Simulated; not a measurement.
# ZnO (zincite): band edges, effective masses and transport

Aim: where do the bands of ZnO (zincite) have their extrema, how heavy are electrons and holes, and what Seebeck coefficient follows?

Main program and level: unnamed code; DFT PBE, scalar-relativistic, plane waves, PAW.

**What experiment says.**

“Band structure of ZnO from resonant x-ray emission spectroscopy” (2008, arxiv:0805.4641) quotes from earlier work for ZnO, wurtzite (bulk crystal): band gap (fundamental direct gap at Gamma, experimental literature value) 3.4 eV [Rounded literature value quoted in passing for comparison with theory; sample, method and …].

### 1. Starting point

The structure is hexagonal, space group P6_3mc (No. 186). The conventional cell has a = 3.249 Å, b = 3.249 Å, c = 5.206 Å, α = 90.00°, β = 90.00°, γ = 120.00°. Zn has 4 O at 1.97 to 1.98 Å nearest. O has 4 Zn at 1.97 to 1.98 Å nearest. Farther neighbours and most contacts between anions are not listed.

### 2. A first look on a coarse mesh

A cheap first run: it tells metal from semiconductor and sets the mesh and the occupations of what follows.

Input file input.yaml:

```yaml
crystal:
  lattice:
    - [3.249308, 0.0, 0.0]
    - [-1.624654, 2.813983, 0.0]
    - [0.0, 0.0, 5.205709]
  atoms:
    - { symbol: Zn, position: [0.333333, 0.666667, 0.5] }
    - { symbol: Zn, position: [0.666667, 0.333333, 0.0] }
    - { symbol: O, position: [0.666667, 0.333333, 0.37901] }
    - { symbol: O, position: [0.333333, 0.666667, 0.87901] }
kpoints:
  mp_grid: { grid: [6, 6, 4] }
hamiltonian:
  xc: pbe
scf:
  occupations: { method: gaussian, width: 0.05 }
output:
  forces: true
  stress: true
  eigenvalues: true
```

Run with:

```sh
$ dft run input.yaml --threads 4 --pin off --max-ram 16384MiB --backend cpu --events-out ev --progress --plain --runs-dir out
```

Numbers of over 12 decimals in the logs are rounded to 6 here.

The program printed:

```text
Warning: the atoms were moved onto the symmetric positions of the space group found under crystal.symmetry.tolerance 1.0e-5 (fractional; no operation is sought that the atoms, as they stand in a round, miss by more than twice it, and no atom is moved by as much as it), and the run uses the moved positions. Before a round's move an operation carried an atom to 3.25e-6 Å from where it should land, the largest such dist [...]
Engine: dft, x86_64-unknown-linux-gnu
Pseudopotentials: kind: paw
Pseudopotential: Zn, paw, valence charge 12, recommended cutoff 420 eV (normal), Zn.paw
Pseudopotential: O, paw, valence charge 6, recommended cutoff 420 eV (normal), O.paw
Functional definition: PBE
  parameter kappa = 0.804
  parameter beta = 0.066725
  exchange = pbe_x(kappa = kappa, mu = beta*pi^2/3)
  correlation = pbe_c(beta = beta)
Crystal: 4 atoms, lattice volume = 47.598 Å³
Basis set: ecut = 420 eV, 941 PW (Γ), exchange–correlation on 48×48×72 points (8 copies of the dense FFT grid, shifted against one another)
Bands: 22, of which v1, the nominal top of the filled ones, is band 18 counted from 1 (17 counted from 0)
Symmetry: 12 space group operations
Space group: P63mc (ITA 186), of the structure as read, at distance tolerance 3.6e-5 Å
k-points: 21 of 144 (time reversal used)
Non-local potential: Zn, projectors of the file, l = 0: 2, l = 1: 2, l = 2: 3, l = 3: 1
Non-local potential: O, projectors of the file, l = 0: 2, l = 1: 2, l = 2: 1
PAW form: soft (Blöchl's): semilocal exchange-correlation on the pseudo side does not see the compensation charge
PAW one-centre angular grid: Zn, 590 points (default); XC on 64 Gauss nodes
PAW one-centre angular grid: O, 110 points (default); XC on 64 Gauss nodes
Initial density: superposition of atomic densities (neutral atoms: chi_scale 0, normalization atom), corrected by the library's trained network
Initial wavefunctions: pseudopotential atomic-orbital guess
Functional: x = pbe(κ = 0.804, μ = 0.219515), c = pbe(β = 0.066725)
SCF iter   1: F=—  HF=-7773.663479 eV  |F-HF|=—  |Δ(HF+E_count)|=         —  Δρ=7.01e-4  dr2=8.05e-5  ethr=1.77e-3  ⟨swp⟩=6.3  Hψ=2094  notcnv=0
preconditioner: auto → Resta (q_TF=auto, 2.604 Å⁻¹)  ε∞=7.5  [insulator: Δε(μ)=0.806 eV  Ē_g=12.689 eV  σ=0.050 eV  W_gap=1.00  n_scr=22 (ndim 8)  ℏωp=32.3 eV  f_vac=0.035  D(μ)=0.00/eV (n_scr^D=0)  ε∞_Penn≈7.5]
SCF iter   2: F=—  HF=-7773.664284 eV  |F-HF|=—  |Δ(HF+E_count)|=   8.05e-4  Δρ=3.86e-4  dr2=2.30e-5  ethr=2.24e-7  ⟨swp⟩=2.7  Hψ=1113  notcnv=0
SCF iter   3: F=—  HF=-7773.664374 eV  |F-HF|=—  |Δ(HF+E_count)|=   9.01e-5  Δρ=2.17e-4  dr2=1.10e-5  ethr=6.38e-8  ⟨swp⟩=2.0  Hψ=798  notcnv=0
SCF iter   4: F=—  HF=-7773.664410 eV  |F-HF|=—  |Δ(HF+E_count)|=   3.53e-5  Δρ=6.91e-5  dr2=1.72e-6  ethr=3.05e-8  ⟨swp⟩=2.0  Hψ=822  notcnv=0
SCF iter   5: F=—  HF=-7773.664410 eV  |F-HF|=—  |Δ(HF+E_count)|=   3.03e-7  Δρ=2.06e-5  dr2=1.86e-7  ethr=4.79e-9  ⟨swp⟩=2.6  Hψ=776  notcnv=0
SCF iter   6: F=-7773.664410 eV  HF=-7773.664410 eV  |F-HF|=4.72e-8  |Δ(HF+E_count)|=   3.15e-7  Δρ=1.18e-5  dr2=3.60e-8  ethr=2.78e-10  ⟨swp⟩=5.1  Hψ=2037  notcnv=0
SCF 1 converged in 6 iterations: F = -7773.664410 eV  dr2 = 3.60e-8
  greatest PAW one-centre occupation: 0.987 electrons in one spin orbital (limit 2), on the Zn atom at site 0 (counted from 0), in its partial waves of l = 2
SCF converged after 6 iterations
Free energy (F): -7773.664410 eV
Harris-Foulkes:  -7773.664410 eV  (|F-HF|=4.72e-8)
Internal energy: -7773.664410 eV  (E = F + TS)
E sigma→0 (E₀):  -7773.664410 eV
Fermi energy:    7.626565 eV
--- Per-component energies (eV) ---
  E_band       = 65.670299
  E_kinetic    = 611.981977
  E_local      = -4003.516998  (includes V_loc(G=0)·N_el)
  E_nonlocal   = 1335.456600
  E_hartree    = 1645.610089
  E_xc         = -420.043256
  E_vxc        = -289.979929  (∫ρ·V_xc dr)
  E_paw        = -3980.562225  (= ΣΔE_a)
  E_vpaw       = -879.500730  (= ΣTr[D̂ρ^β])
  E_aug_tail   = 0.004245  (compensation charges beyond the density's cutoff)
  E_ewald      = -2962.594842
  E_smearing   = -0.000000  (= −TS)
  E_closure    = 0.000000  (closes the sum)
  Σ components = -7773.664410   (vs F -7773.664410, Δ=0.00e0)
--- Forces (eV/Å), atoms counted from 1 ---
  atom   1  Zn     0.00000000    -0.00000000    -0.06971707
  atom   2  Zn    -0.00000000     0.00000000    -0.06971707
  atom   3  O      0.00000000    -0.00000000     0.06970397
  atom   4  O     -0.00000000     0.00000000     0.06970397
  max |Σ_I F_I| component: 2.62e-5 eV/Å
--- Stress (GPa, compression-positive) ---
        4.354868       0.000000       0.000000
        0.000000       4.354868       0.000000
       -0.000000      -0.000000       6.025318
  P = ⅓ Tr σ = 4.9117 GPa (49.117 kbar)
--- Band table (eV; the first three rows and the last of 21) ---
  k-point 0: bands = [... 14 lower, 6.4135, 7.1510, 7.2238, 7.2238, 8.0272, 12.4535, 15.4891, 20.0998]
  k-point 1: bands = [... 14 lower, 6.5344, 6.5344, 7.1074, 7.1074, 9.1640, 11.9452, 15.9577, 19.6002]
  k-point 2: bands = [... 14 lower, 6.8233, 6.8233, 6.8233, 6.8233, 10.6946, 10.6946, 17.3556, 17.3556]
  k-point 20: bands = [... 14 lower, 4.5491, 4.5491, 5.9982, 5.9982, 15.2417, 15.2418, 15.2609, 15.2609]
```

Wall time 0.38 s (4 threads of Intel Xeon 6975P-C (Granite Rapids), shared host); peak memory 0.4 GiB; 1.1 s of CPU time.

In the SCF lines HF is the Harris–Foulkes energy and dr2 the Hartree energy of the density residual, in eV; the loop may stop once dr2 is under the threshold and the program's other checks hold. Hψ counts applications of the Hamiltonian.

A gap read on the k-mesh alone can miss the band edges.

This step gave:

| Property | Result |
| --- | --- |
| free energy | -7773.6644 eV |
| pressure | 4.912 GPa |
| energy per atom | -1943.4161 eV |
| volume per atom | 11.90 Å³/atom |
| VBM k | 0, 0, 0 |
| CBM k | 0, 0, 0 |
| gap on the ground-state mesh | 0.8034 eV |
| direct gap on the ground-state mesh | 0.8034 eV |

Force by atom:

| atom | x (eV/Å) | y (eV/Å) | z (eV/Å) | size |
| --- | --- | --- | --- | --- |
| Zn1 | 0.0000 | 0.0000 | -0.0697 | 0.0697 |
| Zn2 | 0.0000 | 0.0000 | -0.0697 | 0.0697 |
| O3 | 0.0000 | 0.0000 | 0.0697 | 0.0697 |
| O4 | 0.0000 | 0.0000 | 0.0697 | 0.0697 |

The cell starts compressed (4.9 GPa), and the mesh shows a gap of 0.80 eV.

### 3. Run at the given cell

The cell keeps its given size, so that the results do not carry the functional's error in volume. The ions relax in it.

input.yaml, the sections that differ from step 2:

```yaml
kpoints:
  mp_grid: { grid: [9, 9, 6] }
scf:
  occupations: { method: gaussian, width: 0.02 }
output:
  forces: true
  stress: true
  eigenvalues: true
  populations: true
  write_density: true
  write_potential: true
  elf: true
  volumetric_format: npy
relax:
  adjacent_minimum: "off"
  f_tol: 0.001
  max_steps: 60
# crystal, hamiltonian: as in step 2
```

The program printed:

```text
[...]
Warning: output.stress: scf.convergence.dr2_threshold = 1e-9 eV (the default of a walk held to its f_tol) is looser than the 4e-10 eV advised for a printed stress (1e-10 eV for each atom of the cell: 4). What an SCF threshold leaves in a stress goes as its square root, and in the free energy as the threshold itself, and one threshold admits the most on a small cell: [figures from the program's tests cut] Every solve  [...]
[...]
Crystal: 4 atoms, lattice volume = 47.598 Å³
Basis set: ecut = 420 eV, 941 PW (Γ), exchange–correlation on 48×48×72 points (8 copies of the dense FFT grid, shifted against one another)
Bands: 22, of which v1, the nominal top of the filled ones, is band 18 counted from 1 (17 counted from 0)
Symmetry: 12 space group operations
[...]
k-points: 48 of 486 (time reversal used)
[...]
SCF iter   1: F=—  HF=-7773.665158 eV  |F-HF|=—  |Δ(HF+E_count)|=         —  Δρ=6.58e-4  dr2=6.12e-5  ethr=1.77e-3  ⟨swp⟩=6.0  Hψ=4788  notcnv=0
[...]
SCF iter   6: F=-7773.666474 eV  HF=-7773.666474 eV  |F-HF|=5.07e-8  |Δ(HF+E_count)|=   4.00e-7  Δρ=1.30e-5  dr2=5.94e-8  ethr=2.78e-10  ⟨swp⟩=9.0  Hψ=7848  notcnv=0
SCF 1 converged in 6 iterations: F = -7773.666474 eV  dr2 = 5.94e-8
[...]
relax step   1: F+E_penalty+E_count = -7773.66647356 eV  Δ(F+E_penalty+E_count) = +0.000e0 eV  max|allowed force component| = 6.982e-2 eV/Å  Δτ_max = 0.0000 Å  (6 SCF iters, dr2 threshold 1.00e-7 eV, accepted)
[...]
iter 1 solved again at ethr=2.80e-8 eV; its pass at ethr=3.10e-3 eV (dr2=1.01e-5 eV) is discarded
[...]
SCF iter   3: F=-7773.666722 eV  HF=-7773.666722 eV  |F-HF|=6.52e-9  |Δ(HF+E_count)|=   7.48e-7  Δρ=1.28e-5  dr2=5.57e-8  ethr=8.46e-10  ⟨swp⟩=6.3  Hψ=7451  notcnv=0
SCF 2 converged in 3 iterations: F = -7773.666722 eV  dr2 = 5.57e-8
[...]
relax step   2: F+E_penalty+E_count = -7773.66672181 eV  Δ(F+E_penalty+E_count) = -2.483e-4 eV  max|allowed force component| = 5.632e-2 eV/Å  Δτ_max = 0.0010 Å  (3 SCF iters, dr2 threshold 3.05e-7 eV, accepted)
SCF iter   1: F=—  HF=-7773.667243 eV  |F-HF|=—  |Δ(HF+E_count)|=         —  Δρ=9.51e-4  dr2=1.83e-4  ethr=5.07e-6  ⟨swp⟩=3.1  Hψ=3049  notcnv=0
[...]
SCF iter   5: F=-7773.667201 eV  HF=-7773.667201 eV  |F-HF|=2.78e-9  |Δ(HF+E_count)|=   4.39e-7  Δρ=8.04e-6  dr2=3.19e-8  ethr=5.51e-10  ⟨swp⟩=6.0  Hψ=7289  notcnv=0
SCF 3 converged in 5 iterations: F = -7773.667201 eV  dr2 = 3.19e-8
relax step   3: F+E_penalty+E_count = -7773.66720094 eV  Δ(F+E_penalty+E_count) = -4.791e-4 eV  max|allowed force component| = 2.347e-3 eV/Å  Δτ_max = 0.0041 Å  (5 SCF iters, dr2 threshold 1.98e-7 eV, accepted)
[...]
relax step   4: F+E_penalty+E_count = -7773.66720095 eV  Δ(F+E_penalty+E_count) = -1.131e-8 eV  max|allowed force component| = 2.366e-3 eV/Å  Δτ_max = 0.0000 Å  (4 SCF iters, accepted)
SCF iter   1: F=—  HF=-7773.667160 eV  |F-HF|=—  |Δ(HF+E_count)|=         —  Δρ=4.64e-5  dr2=4.18e-7  ethr=1.14e-8  ⟨swp⟩=2.0  Hψ=2690  notcnv=0
[...]
SCF iter   5: F=-7773.667202 eV  HF=-7773.667202 eV  |F-HF|=5.28e-11  |Δ(HF+E_count)|=  3.78e-10  Δρ=7.88e-7  dr2=2.67e-10  ethr=2.78e-12  ⟨swp⟩=6.0  Hψ=5402  notcnv=0
SCF 5 converged in 5 iterations: F = -7773.667202 eV  dr2 = 2.67e-10
relax step   5: F+E_penalty+E_count = -7773.66720182 eV  Δ(F+E_penalty+E_count) = -8.692e-7 eV  max|allowed force component| = 1.309e-4 eV/Å  Δτ_max = 0.0002 Å  (5 SCF iters, accepted)
SCF converged after 5 iterations
Free energy (F): -7773.667202 eV
[...]
Internal energy: -7773.667202 eV  (E = F + TS)
E sigma→0 (E₀):  -7773.667202 eV
Fermi energy:    7.626940 eV
[...]
--- Forces (eV/Å), atoms counted from 1 ---
  atom   1  Zn     0.00000000    -0.00000000     0.00013539
  atom   2  Zn     0.00000000     0.00000000     0.00013539
  atom   3  O      0.00000000    -0.00000000    -0.00012639
  atom   4  O     -0.00000000     0.00000000    -0.00012639
  max |Σ_I F_I| component: 1.80e-5 eV/Å
--- Stress (GPa, compression-positive) ---
        4.662895      -0.000000       0.000000
        0.000000       4.662895       0.000000
        0.000000      -0.000000       5.376427
  P = ⅓ Tr σ = 4.9007 GPa (49.007 kbar)
--- Band table (eV; the first three rows and the last of 48) ---
  k-point 0: bands = [... 14 lower, 6.4321, 7.1373, 7.2250, 7.2250, 8.0285, 12.4425, 15.4796, 20.0965]
  k-point 1: bands = [... 14 lower, 6.4862, 6.5855, 7.1726, 7.1726, 8.6720, 12.2118, 15.6857, 20.0991]
  k-point 2: bands = [... 14 lower, 6.6338, 6.6338, 7.0305, 7.0305, 9.6768, 11.5850, 16.3014, 18.7691]
  k-point 47: bands = [... 14 lower, 4.5278, 4.5278, 6.0041, 6.0041, 15.2475, 15.2475, 15.2611, 15.2611]
--- Relaxed structure (5 steps of the walk, 5 accepted, 0 SCFs on fresh bases) ---
  F+E_penalty+E_count = -7773.66720182 eV   max|allowed force component| = 1.309e-4 eV/Å
  atoms:
    - { symbol: Zn, position: [0.333333, 0.666667, 0.498984] }
    - { symbol: Zn, position: [0.666667, 0.333333, -0.00101554] }
    - { symbol: O, position: [0.666667, 0.333333, 0.380026] }
    - { symbol: O, position: [0.333333, 0.666667, 0.880026] }
--- Löwdin populations: 4 sites ---
  site symbol       q [e]
     0     Zn     10.5734
     1     Zn     10.5734
     2      O      7.2543
     3      O      7.2543
  spilling = 0.009572 (of n_electrons = 36.000000)
```

It took 3.1 s on 4 threads; peak memory 0.48 GiB; 11 s of CPU time.

The steps of the relaxation:

```
step  energy less that of the first step (eV)  largest force component (eV/Å)
   1                                   0.0000                          0.0698
   2                                  -0.0002                          0.0563
   3                                  -0.0007                          0.0023
   4                                  -0.0007                          0.0024
   5                                  -0.0007                          0.0001
```

The run keeps the 12 symmetry operations that it works with, so distortions that break them were not tested.

This step gave:

```yaml
free_energy: -7773.6672 eV
pressure: 4.901 GPa
energy_per_atom: -1943.4168 eV
gap_on_the_ground_state_mesh: 0.8035 eV
direct_gap_on_the_ground_state_mesh: 0.8035 eV
```

ELF in the ac plane at fractional y = 0.333, with atoms of Zn and O within 0.2 Å of it. It is the smooth field of the valence electrons, not physical close to the nuclei.

Values, 22 rows by 14 columns, each cell a mean:
```
0.20 0.38 0.48 0.45 0.30 0.16 0.13 0.06 0.01 0.00 0.00 0.03 0.10 0.14
0.27 0.47 0.56 0.54 0.39 0.20 0.14 0.11 0.05 0.03 0.04 0.08 0.13 0.14
0.33 0.51 0.57 0.55 0.44 0.24 0.15 0.15 0.14 0.13 0.13 0.15 0.14 0.15
0.33 0.47 0.53 0.51 0.42 0.25 0.15 0.14 0.16 0.18 0.18 0.15 0.13 0.17
0.26 0.36 0.41 0.39 0.32 0.20 0.13 0.10 0.11 0.13 0.12 0.11 0.10 0.14
0.15 0.21 0.24 0.23 0.19 0.12 0.08 0.06 0.06 0.06 0.06 0.06 0.06 0.09
0.09 0.12 0.13 0.13 0.11 0.08 0.06 0.04 0.04 0.04 0.04 0.04 0.05 0.06
0.09 0.11 0.12 0.12 0.10 0.08 0.07 0.07 0.08 0.10 0.09 0.08 0.07 0.07
0.11 0.14 0.16 0.15 0.13 0.11 0.13 0.20 0.27 0.32 0.30 0.24 0.16 0.11
0.13 0.16 0.18 0.17 0.15 0.15 0.27 0.46 0.59 0.65 0.63 0.54 0.37 0.19
0.14 0.15 0.17 0.16 0.15 0.21 0.44 0.67 0.77 0.78 0.78 0.74 0.58 0.30
0.17 0.14 0.15 0.15 0.15 0.30 0.60 0.78 0.79 0.73 0.75 0.80 0.73 0.45
0.21 0.13 0.13 0.13 0.17 0.39 0.70 0.80 0.68 0.48 0.56 0.76 0.79 0.58
0.27 0.12 0.10 0.11 0.19 0.46 0.73 0.79 0.62 0.36 0.47 0.72 0.79 0.64
0.28 0.12 0.08 0.09 0.18 0.45 0.70 0.79 0.75 0.64 0.68 0.78 0.77 0.60
0.22 0.09 0.06 0.07 0.15 0.36 0.59 0.75 0.80 0.81 0.81 0.78 0.69 0.49
0.13 0.06 0.04 0.05 0.09 0.22 0.38 0.53 0.62 0.67 0.65 0.58 0.46 0.30
0.08 0.05 0.03 0.04 0.06 0.12 0.16 0.20 0.23 0.25 0.24 0.22 0.19 0.14
0.09 0.06 0.05 0.05 0.07 0.10 0.13 0.14 0.13 0.12 0.12 0.14 0.14 0.12
0.11 0.10 0.10 0.10 0.10 0.13 0.15 0.12 0.07 0.04 0.05 0.09 0.15 0.15
0.13 0.15 0.19 0.18 0.14 0.14 0.15 0.08 0.02 0.00 0.01 0.04 0.12 0.15
0.15 0.24 0.32 0.30 0.20 0.15 0.13 0.05 0.01 0.00 0.00 0.02 0.09 0.15
```
Columns run along a (3.2 Å), rows up along c (5.2 Å). Atoms in or near the plane, at fractional coordinates: Zn at (0.67, 0.00), O at (0.67, 0.38).

Valence density in the ac plane at fractional y = 0.333, with atoms of Zn and O within 0.2 Å of it. It is the smooth field of the valence electrons, not physical close to the nuclei.

Ten steps, logarithmic in the rise over the least value, from '0' (0 e/Å³) to '9' (40 e/Å³):
```
11111111357987421
11111111235665321
11111111123433211
01111100111221100
00111000001110000
00000000000000000
00000000000000000
00000000000000000
00000000000000000
00000000000000000
00000000000000000
00111000011111000
01111101112222110
11111111223443211
11111111245554321
10000012345665421
10000012345665421
00000011345655421
00000001234544321
00000000123332210
00000000112221100
00000000011111100
00000000111221100
00000000123333210
00000001235665311
00000001357987421
00000011368997521
```
Columns run along a (3.2 Å), rows up along c (5.2 Å). Atoms in or near the plane, at fractional coordinates: Zn at (0.67, 0.00), O at (0.67, 0.38).

Electrostatic potential energy in the ac plane at fractional y = 0.333, with atoms of Zn and O within 0.2 Å of it. With pseudopotentials it is smooth inside the atoms' cores, unlike the true potential.

Ten even steps from '0' (-36 eV) to '9' (11 eV):
```
99999986310000247
99999987421112357
99999998643223478
99999999865445789
99999999988778999
99999999999999999
99999999999999999
99999999999999999
99999999999999999
99999999999999999
99888999999999999
98878899999999999
88777899998889999
98777899974335899
98878899731001489
99888999520000379
99999999510000279
99999999620001389
99999999852113699
99999999986557999
99999999999999999
99999999988778999
99999999865556789
99999998643223478
99999987421112357
99999986310000247
89999985310000236
```
Columns run along a (3.2 Å; values clipped at the 3rd and 97th percentile), rows up along c (5.2 Å). Atoms in or near the plane, at fractional coordinates: Zn at (0.67, 0.00), O at (0.67, 0.38).

[end of part 1 of 2]

[Launcher and loader lines and one remark on files are left out of these logs.]

[Logs are printed without paths, hosts, clocks, repeated set-up lines and the standing remarks that a program may print on its own settings, such as how far it seeks lower states.]

[Hosts, paths, dates, database ids (printed as entryN), source tags and the programs' standing remarks are cut or masked in the printed files.]
